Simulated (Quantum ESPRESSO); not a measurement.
# Commensurate spirals of MnPd

This program has no spiral boundary conditions, so spirals of MnPd are built in supercells. What do they cost, in energy and in time?

Main program and level: Quantum ESPRESSO 7.5; LDA; plane waves with GBRV 1.5 LDA potentials, no spin-orbit coupling, flat spiral in a supercell.

### Step 1. The starting structure

The structure is tetragonal, space group P4/mmm (No. 123). Conventional cell: a = 2.877 Å, b = 2.877 Å, c = 3.585 Å, α = 90.00°, β = 90.00°, γ = 90.00°. Nearest to Mn lie 8 Pd at 2.71 Å and 4 Mn at 2.88 Å. Nearest to Pd lie 8 Mn at 2.71 Å and 4 Pd at 2.88 Å. Farther neighbours are not listed.

The cell comes from the Crystallography Open Database.

### Step 2. Parallel moments, one cell

pw.in reads:

```
&CONTROL
  calculation = 'scf'
  prefix = 'pwscf'
  outdir = './tmp'
  pseudo_dir = './pseudo'
  disk_io = 'nowf'
/
&SYSTEM
  ibrav = 0
  celldm(1) = 8
  nat = 2
  ntyp = 2
  ecutwfc = 34
  ecutrho = 238
  nbnd = 46
  occupations = 'smearing'
  smearing = 'fd'
  degauss = 0.00367493
  noncolin = .true.
  starting_magnetization(1) = 0.2333
  angle1(1) = 90
  angle2(1) = 0
  starting_magnetization(2) = 0
/
&ELECTRONS
  conv_thr = 4d-09
  electron_maxstep = 150
  mixing_beta = 0.3
/
ATOMIC_SPECIES
Mn     54.9380 mn_lda_v1.5.uspp.F.UPF
Pd    106.4200 pd_lda_v1.4.uspp.F.UPF
CELL_PARAMETERS alat
   0.6795927575685    0.0000000000000    0.0000000000000
   0.0000000000000    0.6795927575685    0.0000000000000
   0.0000000000000    0.0000000000000    0.8468335195979
ATOMIC_POSITIONS crystal
Mn      0.0000000000    0.0000000000    0.0000000000
Pd      0.5000000000    0.5000000000    0.5000000000
K_POINTS automatic
6 6 12 0 0 0
```

The run is started by

```console
$ OMP_NUM_THREADS=1 mpirun -n 4 pw.x -nk 4 -in pw.in > pw.out
```

Output:

```text
Program PWSCF v.7.5 starts

     Message from routine setup:
     using ibrav=0 with symmetry is DISCOURAGED, use correct ibrav instead

     K-points division:     npool     =       4
     Subspace diagonalization in iterative solution of the eigenvalue problem:

     G-vector sticks info
     --------------------
     sticks:   dense  smooth     PW     G-vecs:    dense   smooth      PW
     Sum         561     325    109                12441     5341    1035

     Using Slab Decomposition

     bravais-lattice index     =            0
     lattice parameter (alat)  =       8.0000  a.u.
     unit-cell volume          =     200.2468 (a.u.)^3
     number of atoms/cell      =            2
     number of atomic types    =            2
     number of electrons       =        31.00
     number of Kohn-Sham states=           46
     kinetic-energy cutoff     =      34.0000  Ry
     charge density cutoff     =     238.0000  Ry
     scf convergence threshold =      4.0E-09
     mixing beta               =       0.3000
     number of iterations used =            8  plain     mixing
     Exchange-correlation=  SLA  PZ   NOGX NOGC
                           (   1   1   0   0   0   0   0)
     Noncollinear calculation without spin-orbit

     celldm(1)=   8.000000  celldm(2)=   0.000000  celldm(3)=   0.000000
     celldm(4)=   0.000000  celldm(5)=   0.000000  celldm(6)=   0.000000

     crystal axes: (cart. coord. in units of alat)
               a(1) = (   0.679593   0.000000   0.000000 )
               a(2) = (   0.000000   0.679593   0.000000 )
               a(3) = (   0.000000   0.000000   0.846834 )

     reciprocal axes: (cart. coord. in units 2 pi/alat)
               b(1) = (  1.471469  0.000000  0.000000 )
               b(2) = (  0.000000  1.471469  0.000000 )
               b(3) = (  0.000000  0.000000  1.180870 )

     PseudoPot. # 1 for Mn read from file:
     mn_lda_v1.5.uspp.F.UPF
     Pseudo is Ultrasoft + core correction, Zval = 15.0
     Generated by new atomic code, or converted to UPF format
     Using radial grid of  859 points,  6 beta functions with:
                l(1) =   0
                l(2) =   0
                l(3) =   1
                l(4) =   1
                l(5) =   2
                l(6) =   2
     Q(r) pseudized with  8 coefficients,  rinner =    0.950   0.950   0.950
                                                       0.950   0.950

     PseudoPot. # 2 for Pd read from file:
     pd_lda_v1.4.uspp.F.UPF
     Pseudo is Ultrasoft + core correction, Zval = 16.0
     Generated by new atomic code, or converted to UPF format
     Using radial grid of  887 points,  6 beta functions with:
                l(1) =   0
                l(2) =   0
                l(3) =   1
                l(4) =   1
                l(5) =   2
                l(6) =   2
     Q(r) pseudized with  8 coefficients,  rinner =    1.130   1.130   1.130
                                                       1.130   1.130

     atomic species   valence    mass     pseudopotential
     Mn               15.00    54.93800     Mn( 1.00)
     Pd               16.00   106.42000     Pd( 1.00)

      8 Sym. Ops., with inversion, found

   Cartesian axes

     site n.     atom                  positions (alat units)
         1        Mn     tau(   1) = (   0.0000000   0.0000000   0.0000000  )
         2        Pd     tau(   2) = (   0.3397964   0.3397964   0.4234168  )

     number of k points=   112  Fermi-Dirac smearing, width (Ry)=  0.0037

     Number of k-points >= 100: set verbosity='high' to print them.

     Dense  grid:    12441 G-vectors     FFT dimensions: (  27,  27,  36)

     Smooth grid:     5341 G-vectors     FFT dimensions: (  24,  24,  25)

     Check: negative core charge=   -0.000021
     Generating pointlists ...
     new r_m :   0.2642 (alat units)  2.1136 (a.u.) for type    1
     new r_m :   0.2642 (alat units)  2.1136 (a.u.) for type    2

     Initial potential from superposition of free atoms

     starting charge      29.9999, renormalised to      31.0000

     negative rho (up, down):  7.278E-02 0.000E+00

 ==============================================================================
     atom number    1 relative position :    0.0000   0.0000   0.0000
     charge :    13.758580  (integrated on a sphere of radius 0.264)
     magnetization :          3.174868    0.000000    0.000000
     magnetization/charge:    0.230755    0.000000    0.000000
     polar coord.: r, theta, phi [deg] :     3.174868   90.000000    0.000000

 ==============================================================================

 ==============================================================================
     atom number    2 relative position :    0.3398   0.3398   0.4234
     charge :    14.986729  (integrated on a sphere of radius 0.264)
     magnetization :          0.060256    0.000000    0.000000
     magnetization/charge:    0.004021    0.000000    0.000000
     polar coord.: r, theta, phi [deg] :     0.060256   90.000000    0.000000

 ==============================================================================
     Starting wfcs are   50 randomized atomic wfcs

     Self-consistent Calculation

     iteration #  1     ecut=    34.00 Ry     beta= 0.30
     Davidson diagonalization with overlap
     ethr =  1.00E-02,  avg # of iterations =  3.8

     negative rho (up, down):  7.222E-02 0.000E+00

     total energy              =    -408.90825606 Ry
     estimated scf accuracy    <       4.23714950 Ry

     total magnetization       =     2.43    -0.00    -0.00 Bohr mag/cell
     absolute magnetization    =     2.59 Bohr mag/cell

     iteration #  2     ecut=    34.00 Ry     beta= 0.30
     Davidson diagonalization with overlap
     ethr =  1.00E-02,  avg # of iterations =  2.0

     negative rho (up, down):  7.324E-02 0.000E+00

     total energy              =    -409.42416495 Ry
     estimated scf accuracy    <       3.98566144 Ry

     total magnetization       =     2.35     0.00     0.00 Bohr mag/cell
     absolute magnetization    =     2.39 Bohr mag/cell

     iteration #  3     ecut=    34.00 Ry     beta= 0.30
     Davidson diagonalization with overlap
     ethr =  1.00E-02,  avg # of iterations =  1.6

     negative rho (up, down):  7.342E-02 0.000E+00

     total energy              =    -409.93987333 Ry
     estimated scf accuracy    <       0.15590927 Ry

     total magnetization       =     3.97    -0.00    -0.00 Bohr mag/cell
     absolute magnetization    =     3.99 Bohr mag/cell

     [... further iterations left out ...]

     iteration #  9     ecut=    34.00 Ry     beta= 0.30
     Davidson diagonalization with overlap
     ethr =  3.89E-07,  avg # of iterations =  1.5

     negative rho (up, down):  7.425E-02 0.000E+00

     total energy              =    -409.97008159 Ry
     estimated scf accuracy    <       0.00001810 Ry

     total magnetization       =     4.29    -0.00     0.00 Bohr mag/cell
     absolute magnetization    =     4.33 Bohr mag/cell

     iteration # 10     ecut=    34.00 Ry     beta= 0.30
     Davidson diagonalization with overlap
     ethr =  5.84E-08,  avg # of iterations =  1.8

     negative rho (up, down):  7.425E-02 0.000E+00

     total energy              =    -409.97008418 Ry
     estimated scf accuracy    <       0.00000146 Ry

     total magnetization       =     4.29     0.00    -0.00 Bohr mag/cell
     absolute magnetization    =     4.34 Bohr mag/cell

     iteration # 11     ecut=    34.00 Ry     beta= 0.30
     Davidson diagonalization with overlap
     ethr =  4.73E-09,  avg # of iterations =  1.9

     negative rho (up, down):  7.425E-02 0.000E+00

     total energy              =    -409.97008449 Ry
     estimated scf accuracy    <       0.00000019 Ry

     total magnetization       =     4.29     0.00     0.00 Bohr mag/cell
     absolute magnetization    =     4.33 Bohr mag/cell

     iteration # 12     ecut=    34.00 Ry     beta= 0.30
     Davidson diagonalization with overlap
     ethr =  6.26E-10,  avg # of iterations =  1.3

     negative rho (up, down):  7.425E-02 0.000E+00

 ==============================================================================
     atom number    1 relative position :    0.0000   0.0000   0.0000
     charge :    13.564316  (integrated on a sphere of radius 0.264)
     magnetization :          3.774557    0.000000   -0.000000
     magnetization/charge:    0.278271    0.000000   -0.000000
     polar coord.: r, theta, phi [deg] :     3.774557   90.000000    0.000000

 ==============================================================================

 ==============================================================================
     atom number    2 relative position :    0.3398   0.3398   0.4234
     charge :    14.374759  (integrated on a sphere of radius 0.264)
     magnetization :          0.376514   -0.000000    0.000000
     magnetization/charge:    0.026193   -0.000000    0.000000
     polar coord.: r, theta, phi [deg] :     0.376514   90.000000   -0.000000

 ==============================================================================

     End of self-consistent calculation

     Number of k-points >= 100: set verbosity='high' to print the bands.

     the Fermi energy is    16.4974 ev

!    total energy              =    -409.97008452 Ry
     estimated scf accuracy    <          3.0E-09 Ry
     smearing contrib. (-TS)   =      -0.00077948 Ry
     internal energy E=F+TS    =    -409.96930503 Ry

     The total energy is F=E-TS. E is the sum of the following terms:
     one-electron contribution =    -146.51850414 Ry
     hartree contribution      =      92.99145868 Ry
     xc contribution           =     -57.42987444 Ry
     ewald contribution        =    -299.01238513 Ry

     total magnetization       =     4.29    -0.00    -0.00 Bohr mag/cell
     absolute magnetization    =     4.33 Bohr mag/cell

     convergence has been achieved in  12 iterations

=------------------------------------------------------------------------------=
   JOB DONE.
=------------------------------------------------------------------------------=
```

Elapsed: 34 s, on 4 MPI ranks of Arm Neoverse V1, shared host; peak memory 0.37 GiB.

Spin moment in the atom's sphere by atom:

```csv
atom,x (μB),y (μB),z (μB),size
Mn1,3.77,0.00,0.00,3.77
Pd2,0.38,0.00,0.00,0.38
```

Read from the output:

| Item | Value |
| --- | --- |
| smearing term TS | 0.01061 eV |
| magnetization | 4.292, 0, 0 μB |
| absolute magnetization | 4.335 μB |
| final state | ferromagnetic |

### Step 3. One turn in 2 cells along the input cell's c

Neighbouring cells are turned by 180° in the xy plane; the cell holds 4 atoms.

pw.in reads:

```
&CONTROL
  calculation = 'scf'
  prefix = 'pwscf'
  outdir = './tmp'
  pseudo_dir = './pseudo'
  disk_io = 'nowf'
/
&SYSTEM
  ibrav = 0
  celldm(1) = 8
  nat = 4
  ntyp = 4
  ecutwfc = 34
  ecutrho = 238
  nbnd = 82
  occupations = 'smearing'
  smearing = 'fd'
  degauss = 0.00367493
  noncolin = .true.
  starting_magnetization(1) = 0.2333
  angle1(1) = 90
  angle2(1) = 0
  starting_magnetization(2) = 0.2333
  angle1(2) = 90
  angle2(2) = 180
  starting_magnetization(3) = 0
  starting_magnetization(4) = 0
/
&ELECTRONS
  conv_thr = 8d-09
  electron_maxstep = 150
  mixing_beta = 0.3
/
ATOMIC_SPECIES
Mn1    54.9380 mn_lda_v1.5.uspp.F.UPF
Mn2    54.9380 mn_lda_v1.5.uspp.F.UPF
Pd1   106.4200 pd_lda_v1.4.uspp.F.UPF
Pd2   106.4200 pd_lda_v1.4.uspp.F.UPF
CELL_PARAMETERS alat
   0.6795927575685    0.0000000000000    0.0000000000000
   0.0000000000000    0.6795927575685    0.0000000000000
   0.0000000000000    0.0000000000000    1.6936670391958
ATOMIC_POSITIONS crystal
Mn1     0.0000000000    0.0000000000    0.0000000000
Mn2     0.0000000000    0.0000000000    0.5000000000
Pd1     0.5000000000    0.5000000000    0.2500000000
Pd2     0.5000000000    0.5000000000    0.7500000000
K_POINTS automatic
6 6 6 0 0 0
```

Output:

```text
     [... lines left out ...]
Program PWSCF v.7.5 starts
     [... lines left out ...]
     number of atoms/cell      =            4
     [... lines left out ...]
     number of electrons       =        62.00
     number of Kohn-Sham states=           82
     kinetic-energy cutoff     =      34.0000  Ry
     charge density cutoff     =     238.0000  Ry
     scf convergence threshold =      8.0E-09
     [... lines left out ...]
     Noncollinear calculation without spin-orbit
     [... lines left out ...]
      4 Sym. Ops. (no inversion) found
     [... lines left out ...]
     number of k points=    96  Fermi-Dirac smearing, width (Ry)=  0.0037
     [... lines left out ...]
     iteration # 15     ecut=    34.00 Ry     beta= 0.30
     [... lines left out ...]
     atom number    1 relative position :    0.0000   0.0000   0.0000
     [... lines left out ...]
     magnetization :          3.710211    0.000000    0.000000
     [... lines left out ...]
     atom number    2 relative position :    0.0000   0.0000   0.8468
     [... lines left out ...]
     magnetization :         -3.710104   -0.000000    0.000000
     [... lines left out ...]
     atom number    3 relative position :    0.3398   0.3398   0.4234
     [... lines left out ...]
     magnetization :          0.000004    0.000000   -0.000000
     [... lines left out ...]
     atom number    4 relative position :    0.3398   0.3398   1.2703
     [... lines left out ...]
     magnetization :          0.000003    0.000000   -0.000000
     [... lines left out ...]
     the Fermi energy is    16.5838 ev
!    total energy              =    -819.93678824 Ry
     estimated scf accuracy    <          3.0E-09 Ry
     smearing contrib. (-TS)   =      -0.00258072 Ry
     [... lines left out ...]
     total magnetization       =     0.00     0.00     0.00 Bohr mag/cell
     absolute magnetization    =     7.95 Bohr mag/cell
     convergence has been achieved in  15 iterations
```

The job ended after 2.8 min (4 MPI ranks; peak memory 0.72 GiB; 11 min of CPU time).

Spin moment in the atom's sphere by atom:

```csv
atom,x (μB),y (μB),z (μB),size
Mn1,3.71,0.00,0.00,3.71
Mn2,-3.71,0.00,0.00,3.71
Pd3,0.00,0.00,0.00,0.00
Pd4,0.00,0.00,0.00,0.00
```

This step gave:

```yaml
smearing_term_ts: 0.03511 eV
magnetization: 0, 0, 0 μB
absolute_magnetization: 7.947 μB
final_state: antiferromagnetic
```

### Step 4. One turn in 3 cells along the input cell's c

Neighbouring cells are turned by 120° in the xy plane; the cell holds 6 atoms.

pw.in reads:

```
&CONTROL
  calculation = 'scf'
  prefix = 'pwscf'
  outdir = './tmp'
  pseudo_dir = './pseudo'
  disk_io = 'nowf'
/
&SYSTEM
  ibrav = 0
  celldm(1) = 8
  nat = 6
  ntyp = 6
  ecutwfc = 34
  ecutrho = 238
  nbnd = 118
  occupations = 'smearing'
  smearing = 'fd'
  degauss = 0.00367493
  noncolin = .true.
  starting_magnetization(1) = 0.2333
  angle1(1) = 90
  angle2(1) = 0
  starting_magnetization(2) = 0.2333
  angle1(2) = 90
  angle2(2) = 120
  starting_magnetization(3) = 0.2333
  angle1(3) = 90
  angle2(3) = -120
  starting_magnetization(4) = 0
  starting_magnetization(5) = 0
  starting_magnetization(6) = 0
/
&ELECTRONS
  conv_thr = 1.2d-08
  electron_maxstep = 150
  mixing_beta = 0.3
/
ATOMIC_SPECIES
Mn1    54.9380 mn_lda_v1.5.uspp.F.UPF
Mn2    54.9380 mn_lda_v1.5.uspp.F.UPF
Mn3    54.9380 mn_lda_v1.5.uspp.F.UPF
Pd1   106.4200 pd_lda_v1.4.uspp.F.UPF
Pd2   106.4200 pd_lda_v1.4.uspp.F.UPF
Pd3   106.4200 pd_lda_v1.4.uspp.F.UPF
CELL_PARAMETERS alat
   0.6795927575685    0.0000000000000    0.0000000000000
   0.0000000000000    0.6795927575685    0.0000000000000
   0.0000000000000    0.0000000000000    2.5405005587938
ATOMIC_POSITIONS crystal
Mn1     0.0000000000    0.0000000000    0.0000000000
Mn2     0.0000000000    0.0000000000    0.3333333333
Mn3     0.0000000000    0.0000000000    0.6666666667
Pd1     0.5000000000    0.5000000000    0.1666666667
Pd2     0.5000000000    0.5000000000    0.5000000000
Pd3     0.5000000000    0.5000000000    0.8333333333
K_POINTS automatic
6 6 4 0 0 0
```

Output:

```text
     [... lines left out ...]
Program PWSCF v.7.5 starts
     [... lines left out ...]
     number of atoms/cell      =            6
     [... lines left out ...]
     number of electrons       =        93.00
     number of Kohn-Sham states=          118
     kinetic-energy cutoff     =      34.0000  Ry
     charge density cutoff     =     238.0000  Ry
     scf convergence threshold =      1.2E-08
     [... lines left out ...]
     Noncollinear calculation without spin-orbit
     [... lines left out ...]
      2 Sym. Ops. (no inversion) found
     [... lines left out ...]
     number of k points=   108  Fermi-Dirac smearing, width (Ry)=  0.0037
     [... lines left out ...]
     iteration # 20     ecut=    34.00 Ry     beta= 0.30
     [... lines left out ...]
     atom number    1 relative position :    0.0000   0.0000   0.0000
     [... lines left out ...]
     magnetization :          3.729713   -0.000463    0.000000
     [... lines left out ...]
     atom number    2 relative position :    0.0000   0.0000   0.8468
     [... lines left out ...]
     magnetization :         -1.865456    3.229485   -0.000000
     [... lines left out ...]
     atom number    3 relative position :    0.0000   0.0000   1.6937
     [... lines left out ...]
     magnetization :         -1.865059   -3.229789    0.000000
     [... lines left out ...]
     atom number    4 relative position :    0.3398   0.3398   0.4234
     [... lines left out ...]
     magnetization :          0.091126    0.157848   -0.000000
     [... lines left out ...]
     atom number    5 relative position :    0.3398   0.3398   1.2703
     [... lines left out ...]
     magnetization :         -0.182376   -0.000008   -0.000000
     [... lines left out ...]
     atom number    6 relative position :    0.3398   0.3398   2.1171
     [... lines left out ...]
     magnetization :          0.091144   -0.157893    0.000000
     [... lines left out ...]
     the Fermi energy is    16.5482 ev
!    total energy              =   -1229.90834738 Ry
     estimated scf accuracy    <          8.5E-09 Ry
     smearing contrib. (-TS)   =      -0.00305054 Ry
     [... lines left out ...]
     total magnetization       =    -0.00    -0.00     0.00 Bohr mag/cell
     absolute magnetization    =    12.39 Bohr mag/cell
     convergence has been achieved in  20 iterations
```

It took 9.7 min on 4 MPI ranks; peak memory 1.4 GiB; 39 min of CPU time.

Spin moment in the atom's sphere by atom:

```csv
atom,x (μB),y (μB),z (μB),size
Mn1,3.73,0.00,0.00,3.73
Mn2,-1.87,3.23,0.00,3.73
Mn3,-1.87,-3.23,0.00,3.73
Pd4,0.09,0.16,0.00,0.18
Pd5,-0.18,0.00,0.00,0.18
Pd6,0.09,-0.16,0.00,0.18
```

Numbers from this step:

```
smearing term TS       : 0.04150 eV
magnetization          : -0.001, -0.001, 0 μB
absolute magnetization : 12.39 μB
final state            : non-collinear
```

(Part 1 of 2 ends here.)

[Logs and program files are shortened in this print: banners, set-up blocks, solver, clock and traceback lines can be left out without a mark of their own.]

[Logs are printed without paths, hosts, clocks, repeated set-up lines and the standing remarks that a program may print on its own settings, such as how far it seeks lower states.]

[Hosts, paths, dates, database ids (printed as entryN), source tags and the programs' standing remarks are cut or masked in the printed files.]

[Where a cell is said to come from a database of computed structures, the database is the Materials Project.]
